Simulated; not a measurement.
**Second-order optical response of SnS2 (model structure)**

How strongly does SnS2 (model structure) double the frequency of light? The structure is a model built here, which may or may not match a known phase.

Main program and level: unnamed code; DFT, PBE, plane-wave PAW, default files, scalar-relativistic, independent-particle optical response without local fields.

## Step 1: Set-up

The cell holds 3 atoms: 1 Sn and 2 S. Cell: a = 3.668 Å, b = 3.668 Å, c = 29.711 Å, α = 90.0°, β = 90.0°, γ = 90.0°. All Ge replaced by Sn in a single layer of GeS2. Vacuum lies along c. The height across the vacuum is the one that the program set for its solve, not the one typed.

## Step 2: Relaxation

Spectra hang on bond lengths, so the cell is first brought to its minimum.

This step: DFT, PBE, plane-wave PAW, default files, scalar-relativistic, relaxation.

The input, input.yaml:

```yaml
crystal:
  lattice:
    - [3.66805766, 0.0, 0.0]
    - [0.0, 3.66805766, 0.0]
    - [0.0, 0.0, 18.80997154]
  atoms:
    - { symbol: Sn, position: [0.0, 0.5, 0.5] }
    - { symbol: S, position: [0.0, 0.0, 0.57856416] }
    - { symbol: S, position: [0.5, 0.5, 0.42143584] }
  periodic: [true, true, false]
kpoints:
  mp_grid: { grid: [7, 7, 1] }
scf:
  occupations: { method: fermi_dirac, width: 0.05 }
hamiltonian:
  xc: pbe
  pseudopotentials: { kind: paw }
output:
  forces: true
  stress: true
relax:
  f_tol: 0.02
  max_steps: 50
  cell: {}
```

On the command line:

```sh
dft run input.yaml --threads 4 --pin off --max-ram 8192MiB --backend cpu --events-out ev --progress --plain --runs-dir out
```

Numbers of over 12 decimals in the logs are rounded to 6 here.

The log of the run:

```text
[...]
--- Relaxed structure (4 steps of the walk, 4 accepted, 1 SCFs on fresh bases) ---
  F+E_penalty+E_count = -7829.22766532 eV   max|allowed force component| = 4.204e-3 eV/Å   (the final SCF, on the basis selected at the relaxed cell)
  cell:  # Å, volume = 425.9729 Å³
    - [3.786441, 0.0, 0]
    - [0.0, 3.786441, 0.0]
    - [0, 0.0, 29.711158]
  atoms:
    - { symbol: Sn, position: [0, 0.5, 0.316547] }
    - { symbol: S, position: [0, 0.0, 0.368334] }
    - { symbol: S, position: [0.5, 0.5, 0.264761] }
[key lines of the parts left out:]
SCF converged after 7 iterations
Free energy (F): -7829.227665 eV
Fermi energy:    -5.376791 eV
P = ½ c Tr σ = -0.0150 N/m
```

Elapsed: 6.7 s, on 4 threads of Intel Xeon 6975P-C (Granite Rapids), shared host; peak memory 0.64 GiB.

With the open boundary the program solves in a cell lengthened to 29.7 Å along the normal; volumes below are of that cell.

The steps of the relaxation:

| step | energy less that of the first step (eV) | largest force component (eV/Å) | volume (Å³) |
| --- | --- | --- | --- |
| 1 | 0.0000 | 1.2818 | 399.75 |
| 2 | -0.1512 | 0.2428 | 410.95 |
| 3 | -0.1689 | 0.0300 | 421.07 |
| 4 | -0.1702 | 0.0031 | 425.97 |
| 5* | -0.1714 | 0.0042 | 425.97 |

Relaxation steps marked * repeat the geometry before them on a plane-wave basis chosen anew for their cell, so energy and pressure can jump there.

Forces are held to the 8 operations that the run works with; a distortion that breaks them can't arise in this run.

| cell as run | before | after | change |
| --- | --- | --- | --- |
| a (Å) | 3.668 | 3.786 | +3.2 % |
| b (Å) | 3.668 | 3.786 | +3.2 % |

The atoms that moved most (Å, along periodic axes as changes of fractional coordinates times the final cell, across vacuum about the mean position):

| atom | dx | dy | dz | length |
| --- | --- | --- | --- | --- |
| S2 | 0.000 | 0.000 | 0.061 | 0.061 |
| S3 | 0.000 | 0.000 | -0.061 | 0.061 |

The relaxed structure:

```
Sn S
1.0
     3.78644    0.00000    0.00000
     0.00000    3.78644    0.00000
     0.00000    0.00000   29.71116
Sn S
1 2
Direct
  0.00000 0.50000 0.31655
  0.00000 0.00000 0.36833
  0.50000 0.50000 0.26476
```

The relaxation ends with a largest force component of 0.0042 eV/Å.

## Step 3: Ground state and bands

First the ground state: is it a metal or has it a gap?

This step: DFT, PBE, plane-wave PAW, default files, scalar-relativistic, ground state.

The input, input.yaml:

```yaml
crystal:
  lattice:
    - [3.7864411339, 0.0, 0.0]
    - [0.0, 3.7864411339, 0.0]
    - [0.0, 0.0, 18.08]
  atoms:
    - { symbol: Sn, position: [0.0, 0.5, 0.5] }
    - { symbol: S, position: [0.0, 0.0, 0.5851019182] }
    - { symbol: S, position: [0.5, 0.5, 0.4148980818] }
kpoints:
  mp_grid: { grid: [7, 7, 1] }
  band_path:
    path: [[0.5, 0.5, 0.0], [0.0, 0.0, 0.0], [0.0, 0.5, 0.0], [0.5, 0.5, 0.0]]
    npoints: 20
scf:
  occupations: { method: fermi_dirac, width: 0.05 }
  n_extra_bands: 7
hamiltonian:
  xc: pbe
  pseudopotentials: { kind: paw }
output:
  forces: true
  stress: true
  populations: true
  write_bands: true
```

The log of the run:

```text
[...]
Crystal: 3 atoms, lattice volume = 259.215 Å³
Basis set: ecut = 420 eV, 5021 PW (Γ), exchange–correlation on 54×54×250 points (8 copies of the dense FFT grid, shifted against one another)
Bands: 20, of which v1, the nominal top of the filled ones, is band 13 counted from 1 (12 counted from 0)
[...]
k-points: 10 of 49
[...]
SCF 1 converged in 7 iterations: F = -7829.227657 eV  dr2 = 1.95e-9
[...]
SCF converged after 7 iterations
[...]
Free energy (F): -7829.227657 eV
[...]
Fermi energy:    -1.961177 eV
[...]
```

Wall time 3.1 s (4 threads); peak memory 0.6 GiB; 11 s of CPU time.

This step gave:

- free energy: -7829.2277 eV
- Fermi energy: -1.961 eV
- gap by band count: 1.440 eV
- electrons: 26
- symmetry operations: 8
- gap on the path: 1.425 eV
- least direct gap on the path: 1.695 eV

There is a gap, 1.42 eV on the path.

## Step 4: Spectrum

The spectrum is a sum over vertical transitions between filled and empty bands at the fixed density, so many empty bands are needed.

This step: DFT, PBE, plane-wave PAW, default files, scalar-relativistic, independent-particle optical response without local fields.

input.yaml, the sections that differ from step 3:

```yaml
kpoints:
  mp_grid: { grid: [7, 7, 1] }
scf:
  occupations: { method: fixed }
output:
  optics:
    e_range: [0, 12]
    de: 0.05
    sigma: 0.1
    nscf_kmesh: { grid: [12, 12, 1] }
    bands: { spectra_wanted_up_to: 12 }
# crystal, hamiltonian: as in step 3
```

The log of the run:

```text
[...]
Crystal: 3 atoms, lattice volume = 259.215 Å³
Basis set: ecut = 420 eV, 5021 PW (Γ)
Bands: 17, of which v1, the nominal top of the filled ones, is band 13 counted from 1 (12 counted from 0)
Symmetry: 8 space group operations
[...]
k-points: 10 of 49
[...]
SCF iter   1: F=—  HF=-7829.226489 eV  |F-HF|=—  |Δ(HF+E_count)|=         —  Δρ=7.34e-4  dr2=2.68e-3  ethr=1.77e-3  ⟨swp⟩=5.6  Hψ=888  notcnv=0  defer=12
[...]
SCF iter   9: F=-7829.227720 eV  HF=-7829.227720 eV  |F-HF|=7.28e-12  |Δ(HF+E_count)|=  2.91e-11  Δρ=1.81e-8  dr2=7.07e-13  ethr=1.00e-12  ⟨swp⟩=7.4  Hψ=837  notcnv=0
SCF 1 converged in 9 iterations: F = -7829.227720 eV  dr2 = 7.07e-13
[...]
NSCF: frozen V_eff on 28 k-points
[...]
output.optics: what the bands over the 47 summed would add to eps1, eps2 and the energy-loss function is held between a lower and an upper bound (9 Lanczos steps). eps1, eps2 and their loss function (loss_summed_bands) are given on every row as the summed bands alone make them. Along an axis, on a row where the two bounds hold the loss function to about 1 % of the greater of itself and 0.5 % of |1/eps|, its cell (loss_completed) is given, with the completed eps1 and eps2 that it is formed of (a cell that is left empty reads nan in the table and null in the record). The two bounds hold it so along every axis on all 241 rows up to 12.000 eV. [rest of the remark cut]
SCF converged after 9 iterations
Free energy (F): -7829.227720 eV
[...]
Internal energy: -7829.227720 eV  (E = F + TS)
E sigma→0 (E₀):  -7829.227720 eV
Fermi energy:    -2.719062 eV
[...]
--- Band table (eV; the first three rows and the last of 10) ---
  k-point 0: bands = [... 9 lower, -5.0764, -4.2330, -2.9747, -2.9747, -1.2792, -0.2458, 2.8038, 3.1142]
  k-point 1: bands = [... 9 lower, -5.0087, -4.2913, -3.3467, -2.9287, -0.9835, 0.5097, 2.3773, 3.1848]
  k-point 2: bands = [... 9 lower, -4.8497, -4.6741, -3.7820, -2.8177, -0.8474, 1.6077, 2.1124, 2.9459]
  k-point 9: bands = [... 9 lower, -5.3732, -5.2207, -4.5310, -3.8707, -0.2863, 0.9067, 0.9100, 4.0987]
```

The job ended after 13 s (4 threads; peak memory 0.99 GiB).

Read-outs, printed or worked out from the files:

* static polarisability along x: 2.514 Å
* onset (0.5 % absorbance, or the direct gap if higher): 1.700 eV
* strongest absorbance peak: 4.900 eV
* peak absorbance: 17.83 %
* least direct gap on the mesh: 1.695 eV
* bands summed: 47
* spectra valid up to: 16.63 eV
* program's estimate of the k-sum error in Im epsilon: 0.06 %
* electrons in the f-sum: 15.15

The absorbance of the free sheet, E ∥ x or y has structure finer than the step of the table below, so its rows give means over 0.5 eV, whole bins alone (the curve runs from 0 to 12 eV). Peaks (eV: height): 4.05: 16.1, 4.90: 17.8, 5.60: 12.5, 6.60: 14.0, 7.95: 14.5, 9.15: 11.8, 10.90: 10.5.

Table of absorbance of the free sheet, E ∥ x or y by photon energy; means over each step:

photon energy (eV), absorbance of the free sheet, E ∥ x or y (%) and a bar:
```
      1.0        0.0 
      1.5        0.1 
      2.0        1.2 ###
      2.5        0.4 #
      3.0        0.7 ##
      3.5        1.4 ###
      4.0       12.4 ############################
      4.5        7.3 ################
      5.0       13.4 ##############################
      5.5       11.3 #########################
      6.0        5.8 #############
      6.5       11.2 #########################
      7.0       10.0 ######################
      7.5       11.2 #########################
      8.0       12.8 #############################
      8.5        8.9 ####################
      9.0        9.4 #####################
      9.5        7.8 ##################
     10.0        6.0 #############
     10.5        6.8 ###############
     11.0        9.3 #####################
     11.5        6.0 ##############
```

## Step 5: Second-order susceptibility

The static χ(2) follows from first-order wave functions by the 2n+1 theorem, local fields included.

This step: DFT, PBE, plane-wave PAW, default files, scalar-relativistic, static second-order response by perturbation theory.

input.yaml, the sections that differ from step 4:

```yaml
crystal:
  lattice:
    - [3.7864411339, 0.0, 0.0]
    - [0.0, 3.7864411339, 0.0]
    - [0.0, 0.0, 18.08]
  atoms:
    - { symbol: Sn, position: [0.0, 0.5, 0.5] }
    - { symbol: S, position: [0.0, 0.0, 0.5851019182] }
    - { symbol: S, position: [0.5, 0.5, 0.4148980818] }
  periodic: [true, true, false]
dielectric:
  raman: true
# kpoints, scf, hamiltonian: as in step 4
# output: removed
```

The log of the run:

```text
[...]
Crystal: 3 atoms, lattice volume = 429.463 Å³
Basis set: ecut = 420 eV, 8341 PW (Γ), exchange–correlation on 54×54×432 points (8 copies of the dense FFT grid, shifted against one another)
Bands: 17, of which v1, the nominal top of the filled ones, is band 13 counted from 1 (12 counted from 0)
[...]
k-points: 25 of 49 (irreducible under 1 space group operation, time reversal used)
[...]
SCF 1 converged in 8 iterations: F = -7829.227654 eV  dr2 = 1.74e-11
[...]
DFPT response loops at Γ: preconditioner auto → none (the input reference at scf.mixing.eps_inf says where Resta's filter doesn't serve); β = 0.50; Broyden in place of MSR1
[...]
Bands: 14, of which v1, the nominal top of the filled ones, is band 13 counted from 1 (12 counted from 0)
k-points: 49 of 392 (irreducible under 4 space group operations, time reversal used)
[...]
SCF 1 converged in 6 iterations: F = -7829.224292 eV  dr2 = 3.06e-12
[...]
SCF converged after 8 iterations
Free energy (F): -7829.227654 eV
[...]
Fermi energy:    -6.134690 eV
[...]
ε∞ (high-frequency dielectric tensor):
[...]
α∞ (the layer's polarisability for a field applied outside it; Å, Gaussian; ε∞ is over the cell's 29.955 Å):
[...]
solved inside a basis spanned on kpoints, on 14×14×2 k-points: ε∞ is read to err by 4.4e-3, Z* by 1.5e-2 e (field_mesh: kpoints solves on kpoints); Z* is corrected for what the basis lacks
[...]
```

The job ended after 2.4 min (4 threads; peak memory 2.3 GiB; 8.7 min of CPU time).

Read-outs, printed or worked out from the files:

* largest chi(2) component at low energy: 1.449 nm pm/V

Static second-order susceptibility; symmetry ties some of these components together, cell value times cell height. Chi2, by row:

| component | χ(2) (nm·pm/V) |
| --- | --- |
| xxz | -1.45 |
| yyz | 1.45 |

## Step 6: What came out

| Property | Result |
| --- | --- |
| gap on the path | 1.42 eV |
| least direct gap on the path | 1.70 eV |
| static polarisability along x | 2.51 Å |
| onset (0.5 % absorbance, or the direct gap if higher) | 1.70 eV |
| strongest absorbance peak | 4.90 eV |
| peak absorbance | 17.8 % |
| largest chi(2) component at low energy (second-order susceptibility) | 1.45 nm pm/V |

The largest component at low energy is 1.45 nm pm/V. In the base spectrum excitons and phonon-assisted transitions are missing, and so are local fields; PBE gaps are as a rule too small, which pulls the onset down and the polarisability up. In the base run ε includes the program's bounded estimate of what the bands above those summed add. Spin-orbit coupling is left out although heavy atoms are present. In the base run the cell is 18.1 Å high, and the in-plane polarisability is (ε − 1) times that height over 4π; a run in another cell uses its own height.

[Logs are printed without paths, hosts, clocks, repeated set-up lines and the standing remarks that a program may print on its own settings, such as how far it seeks lower states.]

[Hosts, paths, dates, database ids (printed as entryN), source tags and the programs' standing remarks are cut or masked in the printed files.]
